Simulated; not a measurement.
# Quasiparticle gap of PtSe2 (layers cut from the bulk crystal), part 2 of 2

Aim: the quasiparticle gap of PtSe2 (layers cut from the bulk crystal), starting from PBE.

PBE, then G0W0 on it, plane waves, PAW. Known limits of the many-body steps: finite bands, screening cutoff and k mesh; no spin-orbit coupling in G0W0; no spin polarisation; screening cutoff under 40 eV in some runs.

So far. Step 2 (Relaxing the structure): The program's warnings for this run: band table not solved further. Step 3 (Bands along the symmetry lines): Over mesh and path the gap is 0.218 eV, from k = (0.100, 0.000, 0.000) to k = (0.250, 0.000, 0.000). The least direct gap found is 0.788 eV, at k = (0.100, 0.100, 0.000). The program's warnings for this run: xc potential rough in thin density.

In doubt: masses and optical values from hybrid runs of this build are listed as unsure (in some of the runs), which bears on the screening that GW takes from such a start.

### Step 4. The quasiparticle correction

G0W0 replaces the xc potential by a self-energy built once from the orbitals of the start. Levels are corrected in the window of bands that the input names, at points of the mesh.

This step: G0W0 on PBE, plane waves, PAW.

input.yaml reads:

```yaml
crystal:
  lattice:
    - [3.7370364377, 0.0, 0.0]
    - [-1.8685182188, 3.2363684899, 0.0]
    - [0.0, 0.0, 38.2]
  atoms:
    - { symbol: Se, position: [0.6666666667, 0.3333333333, 0.4017085392] }
    - { symbol: Pt, position: [0.0, 0.0, 0.4363005368] }
    - { symbol: Se, position: [0.3333333333, 0.6666666667, 0.4699591123] }
    - { symbol: Se, position: [0.6666666667, 0.3333333333, 0.5300408877] }
    - { symbol: Pt, position: [0.0, 0.0, 0.5636994632] }
    - { symbol: Se, position: [0.3333333333, 0.6666666667, 0.5982914608] }
  periodic: [true, true, false]
kpoints:
  mp_grid: { grid: [6, 6, 1] }
hamiltonian:
  xc: pbe
scf:
  occupations: { method: fixed }
  convergence: { dr2_threshold: 1.0e-10 }
gw:
  n_empty_bands: 614
  ecut_chi: 70.0
  qp_bands: [v2, c2]
  qp_kpoints: band_edges
  screening: { model: contour_deformation }
```

The run is started by

```
$ dft run input.yaml --threads 3 --pin off --max-ram 92160MiB --backend cuda --events-out ev --progress --plain --runs-dir out --devices 1 --max-vram 13GiB
```

Numbers of over 12 decimals in the logs are rounded to 6 here.

What it wrote:

```text
GPUs: using 1 of 1 available (devices: 1).
[...]
GPU FFT provider: cuFFT
GPU libraries: cuBLAS 13.8.2, cuFFT 12.4.0, cuSOLVER 12.3.4
Crystal: 6 atoms, lattice volume = 462.007 Å³
Basis set: ecut = 420 eV, 9067 PW (Γ)
Bands: 60, of which v1, the nominal top of the filled ones, is band 50 counted from 1 (49 counted from 0)
Symmetry: 12 space group operations
[...]
k-points: 7 of 36
[...]
GPU buffer pool allocated for 160000 grid points (all kernels)
[...]
SCF iter   1: F=—  HF=-46924.643482 eV  |F-HF|=—  |Δ(HF+E_count)|=         —  Δρ=1.94e-3  dr2=4.42e-2  ethr=1.77e-3  ⟨swp⟩=7.0  Hψ=1646  notcnv=0  defer=53
[...]
SCF iter  11: F=-46924.628356 eV  HF=-46924.628356 eV  |F-HF|=5.82e-11  |Δ(HF+E_count)|=  1.02e-10  Δρ=6.45e-8  dr2=6.87e-11  ethr=1.00e-12  ⟨swp⟩=3.0  Hψ=942  notcnv=0
SCF 1 converged in 11 iterations: F = -46924.628356 eV  dr2 = 6.87e-11
[...]
the band table was solved once the SCF had ended and its energy, with any forces and stress, was formed, with the checks that follow a solve (2087 applications of the Hamiltonian). They found nothing against the state; the energy, forces and stress were not computed again (output.eigenvalues in the input reference)
[...]
WARN: eigensolver did not converge (k=0): 2 band(s) unlocked after 6 eigensolves, warm-restarted (20 sweeps on the last) at ethr=1.63e-11 eV (storage-precision floor; scheduled 1.00e-12 eV) (lowest unlocked band 667, counted from 0; max residual 1.13e-4 eV among the unlocked bands, 1.13e-4 eV over every band; other slots of this pass that fall short are told together in one closing line; warning suppressed until the next SCF loop or pass starts)
G₀W₀ screening: q 1/7
[... further progress lines ...]
SCF converged after 11 iterations
Free energy (F): -46924.628356 eV
[...]
Internal energy: -46924.628356 eV  (E = F + TS)
E sigma→0 (E₀):  -46924.628356 eV
Fermi energy:    -5.037020 eV
[...]
--- Band table (eV; the first three rows and the last of 7) ---
  k-point 0: bands = [... 46 lower, -6.0826, -5.7202, -5.7202, -5.0370, -3.1674, -3.1674, -2.5836, -2.5836, ... 6 higher]
  k-point 1: bands = [... 46 lower, -6.1566, -5.8894, -5.7553, -5.1712, -3.9636, -3.5908, -3.5216, -2.8118, ... 6 higher]
  k-point 2: bands = [... 46 lower, -6.8948, -6.7346, -6.4779, -5.7712, -4.3156, -3.6163, -3.3337, -2.7937, ... 6 higher]
  k-point 6: bands = [... 46 lower, -7.0059, -7.0059, -6.5427, -6.5427, -4.3763, -4.3763, -3.1600, -3.1600, ... 6 higher]
  ° read free of the cell's end (the report's vacuum.weakly_bound_levels)
--- G₀W₀: contour deformation, 8 samples at zero and on the imaginary axis and 1 off it, 36 q-points, 614 empty bands' worth ---
  eigenvalues of the whole cell's RPA ε∞ on this k-mesh (on a slab, of 1 + 4πα/V) = 1.2463, 6.2763, 6.2763; static W/v taken at q = 0 is 0.337954
  band pass: the eigensolver left bands unlocked in 1 slot; of largest residual, k=0: 1 band unlocked, the lowest band 668 (counted from 1), max residual 1.13e-4 eV over all its bands; `*` marks the rows of those k-points, and any row can be off: every row's sums read bands of every k-point
  bands read: the sum over 664 bands ends inside a degenerate multiplet in 1 slot, whose members it reads at an even weight; the widest, k=6: bands 664 to 665 (counted from 1) at 1/2 each
  gw.qp_kpoints: band_edges: 6 of 7 stored k-points solved, in 1 pass; an edge of the gap read off the rows below is read off those points alone
    valence top: of the k-points left out ik 3 came nearest to being solved in a further pass, in band 50 (counted from 1, as in the quasiparticle table): it holds the edge there only if its correction is more favourable than any solved in that band by at least 1.380 eV; those differ by 0.106 eV
    conduction bottom: of the k-points left out ik 3 came nearest to being solved in a further pass, in band 51 (counted from 1, as in the quasiparticle table): it holds the edge there only if its correction is more favourable than any solved in that band by at least 0.596 eV; those differ by 0.056 eV
    ik  band        ε_KS         Σx   Σc(E_QP)       V_xc       Z   E_QP_lin       E_QP  E_QP is
     0    49     -5.7202   -17.6510     1.3503   -16.1197  0.7191    -5.9023    -5.9013  root *
     0    50     -5.0370   -16.3262     0.5417   -15.6704  0.7265    -5.1514    -5.1511  root *
     0    51     -3.1674   -17.1203    -2.6026   -20.1629  0.7040    -2.7191    -2.7273  root *
     0    52     -3.1674   -17.1203    -2.6026   -20.1629  0.7040    -2.7191    -2.7273  root *
     1    49     -5.7553   -19.2783     1.7070   -17.3950  0.7186    -5.9326    -5.9315  root
     1    50     -5.1712   -19.2051     1.0274   -18.1063  0.7239    -5.2426    -5.2425  root
     1    51     -3.9636   -16.8938    -2.3651   -19.6439  0.7226    -3.5727    -3.5787  root
     1    52     -3.5908   -15.7587    -2.6079   -18.7468  0.7199    -3.2043    -3.2106  root
     2    49     -6.4779   -21.0728     2.3974   -18.4767  0.7056    -6.6784    -6.6766  root
     2    50     -5.7712   -18.9030     1.5984   -17.1280  0.7147    -5.9489    -5.9477  root
     2    51     -4.3156   -17.3609    -2.4577   -20.2455  0.7198    -3.8819    -3.8888  root
     2    52     -3.6163   -16.5446    -2.7402   -19.7180  0.7077    -3.1752    -3.1832  root
     4    49     -6.2014   -21.3421     2.4500   -18.6946  0.7007    -6.4009    -6.3989  root
     4    50     -5.5160   -19.7020     1.5676   -17.9985  0.7187    -5.6525    -5.6519  root
     4    51     -4.2419   -16.8213    -2.5804   -19.8369  0.7205    -3.7992    -3.8067  root
     4    52     -3.9037   -15.7727    -2.6542   -18.8132  0.7185    -3.5118    -3.5175  root
     5    49     -6.6692   -23.9932     3.2026   -20.6035  0.6892    -6.8580    -6.8563  root
     5    50     -6.0510   -21.4798     2.2745   -19.0363  0.7097    -6.2211    -6.2200  root
     5    51     -4.2402   -17.1532    -2.6206   -20.2081  0.7183    -3.7984    -3.8060  root
     5    52     -3.7717   -16.7105    -2.9053   -20.0618  0.7080    -3.3176    -3.3258  root
     6    49     -6.5427   -24.1222     3.1684   -20.7764  0.6938    -6.7218    -6.7201  root
     6    50     -6.5427   -24.1222     3.1684   -20.7764  0.6938    -6.7218    -6.7201  root
     6    51     -4.3763   -17.0373    -2.6753   -20.1531  0.7194    -3.9285    -3.9359  root
     6    52     -4.3763   -17.0373    -2.6753   -20.1531  0.7194    -3.9285    -3.9359  root
```

Run time: 54 s. Hardware: 1 × NVIDIA H100 80GB HBM3 (shared by 6 runs) with 3 threads of AMD EPYC 7R13 (Zen 3), shared host; peak memory 2.5 GiB; 93 s of CPU time.

Numbers from this step:

| Item | Value |
| --- | --- |
| bands summed | 664 |
| plane waves in the screening matrix | 671 |
| q-points in the mesh | 36 |
| G0W0 gap over the corrected points | 1.215 eV |
| k of the valence top | 0, 0, 0 |
| k of the conduction bottom | 0.3333, 0.3333, 0 |
| starting gap on the mesh | 0.6607 eV |
| Z at the valence top | 0.7265 |
| Z at the conduction bottom | 0.7194 |
| least direct G0W0 gap over the corrected points | 1.664 eV |

Over 6 of 7 irreducible mesh points the G0W0 gap is 1.215 eV, from k = Γ to k = (0.333, 0.333, 0.000). The PBE gap of this run on the mesh is 0.661 eV. The two states that bound the G0W0 gap lie that far apart at the start, so the correction of the gap is 1.215 − 0.661 = +0.554 eV. The start of this run differs from the step before in occupations. The program's warnings for this run: eigensolver not converged.

Labels follow the order of the start: v1 is the top filled band, c1 the lowest empty one; levels that stay degenerate share a row, the window can cut a multiplet, doubted levels are not marked in this list, bands outside the window were not corrected, and the list may be a part of the corrected levels. The levels before and after the correction (eV, zero at the valence-band top of each column):

|  | conduction bottom | valence top |
| --- | --- | --- |
| Kohn-Sham | 0.66 | 0.00 |
| G0W0 | 1.22 | 0.00 |

|  | level | occupation | energy (eV) |
| --- | --- | --- | --- |
| Kohn-Sham | Γ v2 | 2 | -0.683 |
| Kohn-Sham | Γ v1 | 2 | 0.000 |
| Kohn-Sham | Γ c1-c2 | 0 | 1.870 |
| Kohn-Sham | (0.333 0.333 0) v2-v1 | 2 | -1.506 |
| Kohn-Sham | (0.333 0.333 0) c1-c2 | 0 | 0.661 |
| G0W0 | Γ v2 | 2 | -0.750 |
| G0W0 | Γ v1 | 2 | 0.000 |
| G0W0 | Γ c1-c2 | 0 | 2.424 |
| G0W0 | (0.333 0.333 0) v2-v1 | 2 | -1.569 |
| G0W0 | (0.333 0.333 0) c1-c2 | 0 | 1.215 |

The parts of the quasiparticle energy for the two states that bound the G0W0 gap, in eV on the run's own scale (QP = start + Σx + Σc − Vxc, with Σc at the quasiparticle energy):

| edge | k | band | start | Σx | Σc | Vxc | Z | QP |
| --- | --- | --- | --- | --- | --- | --- | --- | --- |
| valence top | Γ | 50 | −5.037 | −16.326 | 0.542 | −15.670 | 0.727 | −5.151 |
| conduction bottom | (0.333, 0.333, 0.000) | 51 | −4.376 | −17.037 | −2.675 | −20.153 | 0.719 | −3.936 |

### Step 5. Spin-orbit coupling

This run has two-component orbitals with spin-orbit coupling.

This step: DFT, PBE with spin-orbit coupling, plane waves, PAW.

input.yaml, the sections that differ from step 4:

```yaml
kpoints:
  mp_grid: { grid: [6, 6, 1] }
  band_path:
    path:
      - [0.0, 0.0, 0.0]
      - [0.5, 0.0, 0.0]
      - [0.3333333333, 0.3333333333, 0.0]
      - [0.1, 0.0, 0.0]
      - [0.25, 0.0, 0.0]
      - [0.1, 0.1, 0.0]
    npoints: 1
scf:
  occupations: { method: fermi_dirac, width: 0.02 }
  n_extra_bands: 12
magnetization:
  noncollinear: true
  spin_orbit: true
output:
  eigenvalues: true
  forces: true
  stress: true
# crystal, hamiltonian: as in step 4
# gw: removed
```

What it wrote:

```text
[...]
GPUs: using 1 of 1 available (devices: 1).
[...]
non-collinear run that drives no moment, with spin-orbit: no starting moment large enough to seed its density (crystal.atoms[].spin), no starting occupations that ask for one, no magnetisation constraint and no magnetic field, so the semilocal B_xc is pinned to zero
[...]
GPU FFT provider: cuFFT
GPU libraries: cuBLAS 13.8.2, cuFFT 12.4.0, cuSOLVER 12.3.4
Crystal: 6 atoms, lattice volume = 462.007 Å³
Basis set: ecut = 420 eV, 9067 PW (Γ), exchange–correlation on 50×50×512 points (8 copies of the dense FFT grid, shifted against one another)
Bands: 112, of which v1, the nominal top of the filled ones, is band 100 counted from 1 (99 counted from 0)
Symmetry: 12 space group operations + 12 with time reversal
[...]
k-points: 7 of 36
Projection manifold: j_resolved (fully-relativistic pseudo-atomic orbitals)
[...]
GPU buffer pool allocated for 160000 grid points (all kernels)
[...]
SCF iter   1: F=—  HF=-46996.050708 eV  |F-HF|=—  |Δ(HF+E_count)|=         —  Δρ=4.23e-2  dr2=8.86e0  dr2_m=0.00e0 (ungated)  ethr=3.10e-3  |M|=0.00e0 ∫|m|=0.00e0 μB  |m|>n=0.0e0 m-floor=0.0e0 τ_xc=0.0e0  β_m=0.30  ⟨swp⟩=13.7  Hψ=2521  notcnv=0
[...]
spin=Noncollinear: Resta preconditioning applied to the charge; magnetization (m_x, m_y, m_z) channels mix plain (no charge-response kernel on spin).
[...]
site 0: m = (+0.0000, +0.0000, +0.0000) μB, |m| = 0.0000 μB  (R = 1.04 Å)
  site 1: m = (+0.0000, +0.0000, +0.0000) μB, |m| = 0.0000 μB  (R = 1.04 Å)
  site 2: m = (+0.0000, +0.0000, +0.0000) μB, |m| = 0.0000 μB  (R = 1.04 Å)
  site 3: m = (+0.0000, +0.0000, +0.0000) μB, |m| = 0.0000 μB  (R = 1.04 Å)
  site 4: m = (+0.0000, +0.0000, +0.0000) μB, |m| = 0.0000 μB  (R = 1.04 Å)
  site 5: m = (+0.0000, +0.0000, +0.0000) μB, |m| = 0.0000 μB  (R = 1.04 Å)
Free energy (F): -46994.499480 eV
[...]
Internal energy: -46994.499480 eV  (E = F + TS)
E sigma→0 (E₀):  -46994.499480 eV
Entropy (-TS):   -0.000000 eV (-0.000 meV/atom)
Fermi energy:    -4.699040 eV
[...]
--- Forces (eV/Å), atoms counted from 1 ---
  atom   1  Se    -0.00000000    -0.00000000    -0.12604190
  atom   2  Pt    -0.00000000     0.00000000    -0.13220061
  atom   3  Se    -0.00000000     0.00000000    -0.04969845
  atom   4  Se     0.00000000    -0.00000000     0.04969845
  atom   5  Pt     0.00000000    -0.00000000     0.13220061
  atom   6  Se     0.00000000     0.00000000     0.12604190
  max |Σ_I F_I| component: 2.78e-17 eV/Å
--- 2D stress c σ (N/m, compression-positive) ---
        3.194047       0.000000       0.000000
        0.000000       3.194047       0.000000
        0.000000       0.000000       0.000000
  P = ½ c Tr σ = 3.1940 N/m
--- Band table (eV; the first three rows and the last of 7) ---
  k-point 0: bands = [... 96 lower, -5.5118, -5.5118, -4.9953, -4.9953, -3.1990, -3.1990, -3.1348, -3.1348, ... 8 higher]
  k-point 1: bands = [... 96 lower, -5.7370, -5.7370, -5.1243, -5.1243, -3.9557, -3.9557, -3.6171, -3.6171, ... 8 higher]
  k-point 2: bands = [... 96 lower, -6.4478, -6.4478, -5.7099, -5.7099, -4.2891, -4.2891, -3.6125, -3.6125, ... 8 higher]
  k-point 6: bands = [... 96 lower, -6.6223, -6.6223, -6.4472, -6.4472, -4.3880, -4.3880, -4.3181, -4.3181, ... 8 higher]
[key lines of the parts left out:]
SCF converged after 10 iterations
Magnetization: |M| = 0.0000 μB,  M = (+0.0000, +0.0000, +0.0000) μB
```

Wall time 11 s (1 × NVIDIA H100 80GB HBM3 (shared by 6 runs) with 3 threads); peak memory 1.3 GiB.

Numbers from this step:

```
gap                             : 0.2302 eV
valence top at                  : k = (0.100, 0.000, 0.000)
conduction bottom at            : k = (0.250, 0.000, 0.000)
least direct gap                : 0.7760 eV
cell height                     : 38.2 Å
thickness between outer atoms   : 7.509 Å
ionisation potential (top face) : 4.756 eV
electron affinity (top face)    : 4.526 eV
```

Over mesh and listed points the gap is 0.230 eV, from k = (0.100, 0.000, 0.000) to k = (0.250, 0.000, 0.000). The least direct gap found is 0.776 eV, at k = (0.100, 0.100, 0.000). PBE+SOC against PBE: 0.230 − 0.218 = +0.012 eV, with the same mesh, set of files (read in its fully relativistic form for the spin-orbit run) and cutoff, and both edges at the same k points. The spin-orbit run sees mesh and listed points alone, so its gap is an upper bound: the coupling can move an edge off these points, and the change over the zone, its sign included where it is small, is not known.

### Step 6. Side by side

Each gap is the least one over the points named; times are wall times on shared hosts, not benchmarks. A G0W0 time includes the run's own self-consistent start. Runs with listed points see these and the mesh alone, so an edge that moves elsewhere is missed. Rows marked * are further runs, not shown as steps, whose inputs differ from the G0W0 step on the same start in the columns given; solver thresholds can differ too.

| level | mesh | files, cutoff | bands summed, screening | points | gap (eV) | valence top | conduction bottom | least direct gap (eV) | time |
| --- | --- | --- | --- | --- | --- | --- | --- | --- | --- |
| PBE | 6×6×1 | soft_2 PAW, 420 eV | - | mesh and path | 0.218 | (0.100, 0.000, 0.000) | (0.250, 0.000, 0.000) | 0.788 | 6.5 s |
| PBE+SOC | 6×6×1 | soft_2 PAW, 420 eV | - | mesh and listed points | 0.230 | (0.100, 0.000, 0.000) | (0.250, 0.000, 0.000) | 0.776 | 11 s |
| G0W0@PBE* | 6×6×1 | soft_2 PAW, 420 eV | 295, 38 eV | 6 of 7 irreducible mesh points | 1.172 | Γ | (0.333, 0.333, 0.000) | 1.634 | 29 s |
| G0W0@PBE | 6×6×1 | soft_2 PAW, 420 eV | 664, 70 eV | 6 of 7 irreducible mesh points | 1.215 | Γ | (0.333, 0.333, 0.000) | 1.664 | 54 s |

### Step 7. What came out

| Quantity | Value |
| --- | --- |
| PBE gap over mesh and path | 0.218 eV, from k = (0.100, 0.000, 0.000) to k = (0.250, 0.000, 0.000) |
| G0W0@PBE gap over 6 of 7 irreducible mesh points | 1.215 eV, from k = Γ to k = (0.333, 0.333, 0.000) |
| PBE+SOC gap over mesh and listed points | 0.230 eV |
| GW settings | 6×6×1 mesh, 614 empty bands, screening to 70 eV |
| known limits | finite bands, screening cutoff and k mesh; no spin-orbit coupling in G0W0; no spin polarisation; screening cutoff under 40 eV in some runs |

What this shows: Over 6 of 7 irreducible mesh points the G0W0 gap is 1.215 eV, from k = Γ to k = (0.333, 0.333, 0.000). The PBE gap of this run on the mesh is 0.661 eV. The two states that bound the G0W0 gap lie that far apart at the start, so the correction of the gap is 1.215 − 0.661 = +0.554 eV. The valence state moves by −5.151 − (−5.037) = −0.114 eV and the conduction state by −3.936 − (−4.376) = +0.440 eV, on the run's own scale; with 295 bands the edge states move by +0.188 and +0.699 eV, so the split between the edges depends on the bands and cutoff. Over mesh and path, PBE puts the valence top at k = (0.100, 0.000, 0.000) and conduction bottom at k = (0.250, 0.000, 0.000), where no G0W0 correction was computed. The G0W0 gap over the whole zone is therefore not known from this run; at its settings it can only be equal to or under the 1.215 eV found, and no correction is carried over from another point. For the start itself the gap is 0.218 eV over mesh and path and 0.661 eV on the mesh of the G0W0 run, in runs that differ in occupations. From 295 bands and 38 eV to 664 bands and 70 eV the gap moves by 1.215 − 1.172 = +0.043 eV; bands and screening cutoff rise together, so their parts are not told apart. Two runs can't test a law of convergence, so the limit is not known. G0W0 on other starts in this series, not shown as steps and not all at these settings: 1.444 eV on HSE06 (6×6×1, soft_2 PAW, 335 bands, 42 eV). PBE+SOC against PBE: 0.230 − 0.218 = +0.012 eV, with the same mesh, set of files (read in its fully relativistic form for the spin-orbit run) and cutoff, and both edges at the same k points. The spin-orbit run sees mesh and listed points alone, so its gap is an upper bound: the coupling can move an edge off these points, and the change over the zone, its sign included where it is small, is not known. What spin-orbit coupling does to the G0W0 levels was not computed, so no sum with the G0W0 gap is formed. For the G0W0 step: the program's warnings for this run: eigensolver not converged. The G0W0 runs are scalar-relativistic. The runs have no spin polarisation, and the cell holds Pt; whether a magnetic state lies lower is not shown here. Where d states form a band edge, one-shot GW is known to depend on its start; the orbital character of the edges was not analysed here. No pair of G0W0 runs that differ in the mesh alone is shown (6×6×1 is a supercell whose nearest images lie 22 Å apart), so the error from the mesh is not known here. G0W0 is shown with one set of atomic data (soft_2 PAW), so the error from the files is not known here. A screening cutoff under 40 eV is crude: G0W0@PBE with 295 bands at 38 eV.

[Paths, hosts, dates, memory and timing lines, banners, echoed tables and standing remarks are left out of the program output.]

[Logs are printed without paths, hosts, clocks, repeated set-up lines and the standing remarks that a program may print on its own settings, such as how far it seeks lower states.]

[Runs of the session that timed out or met a known fault of the program may be left out.]

[Cells called generated may have been cut or substituted from an entry of the Crystallography Open Database or the Materials Project.]

[Hosts, paths, dates, database ids (printed as entryN), source tags and the programs' standing remarks are cut or masked in the printed files.]
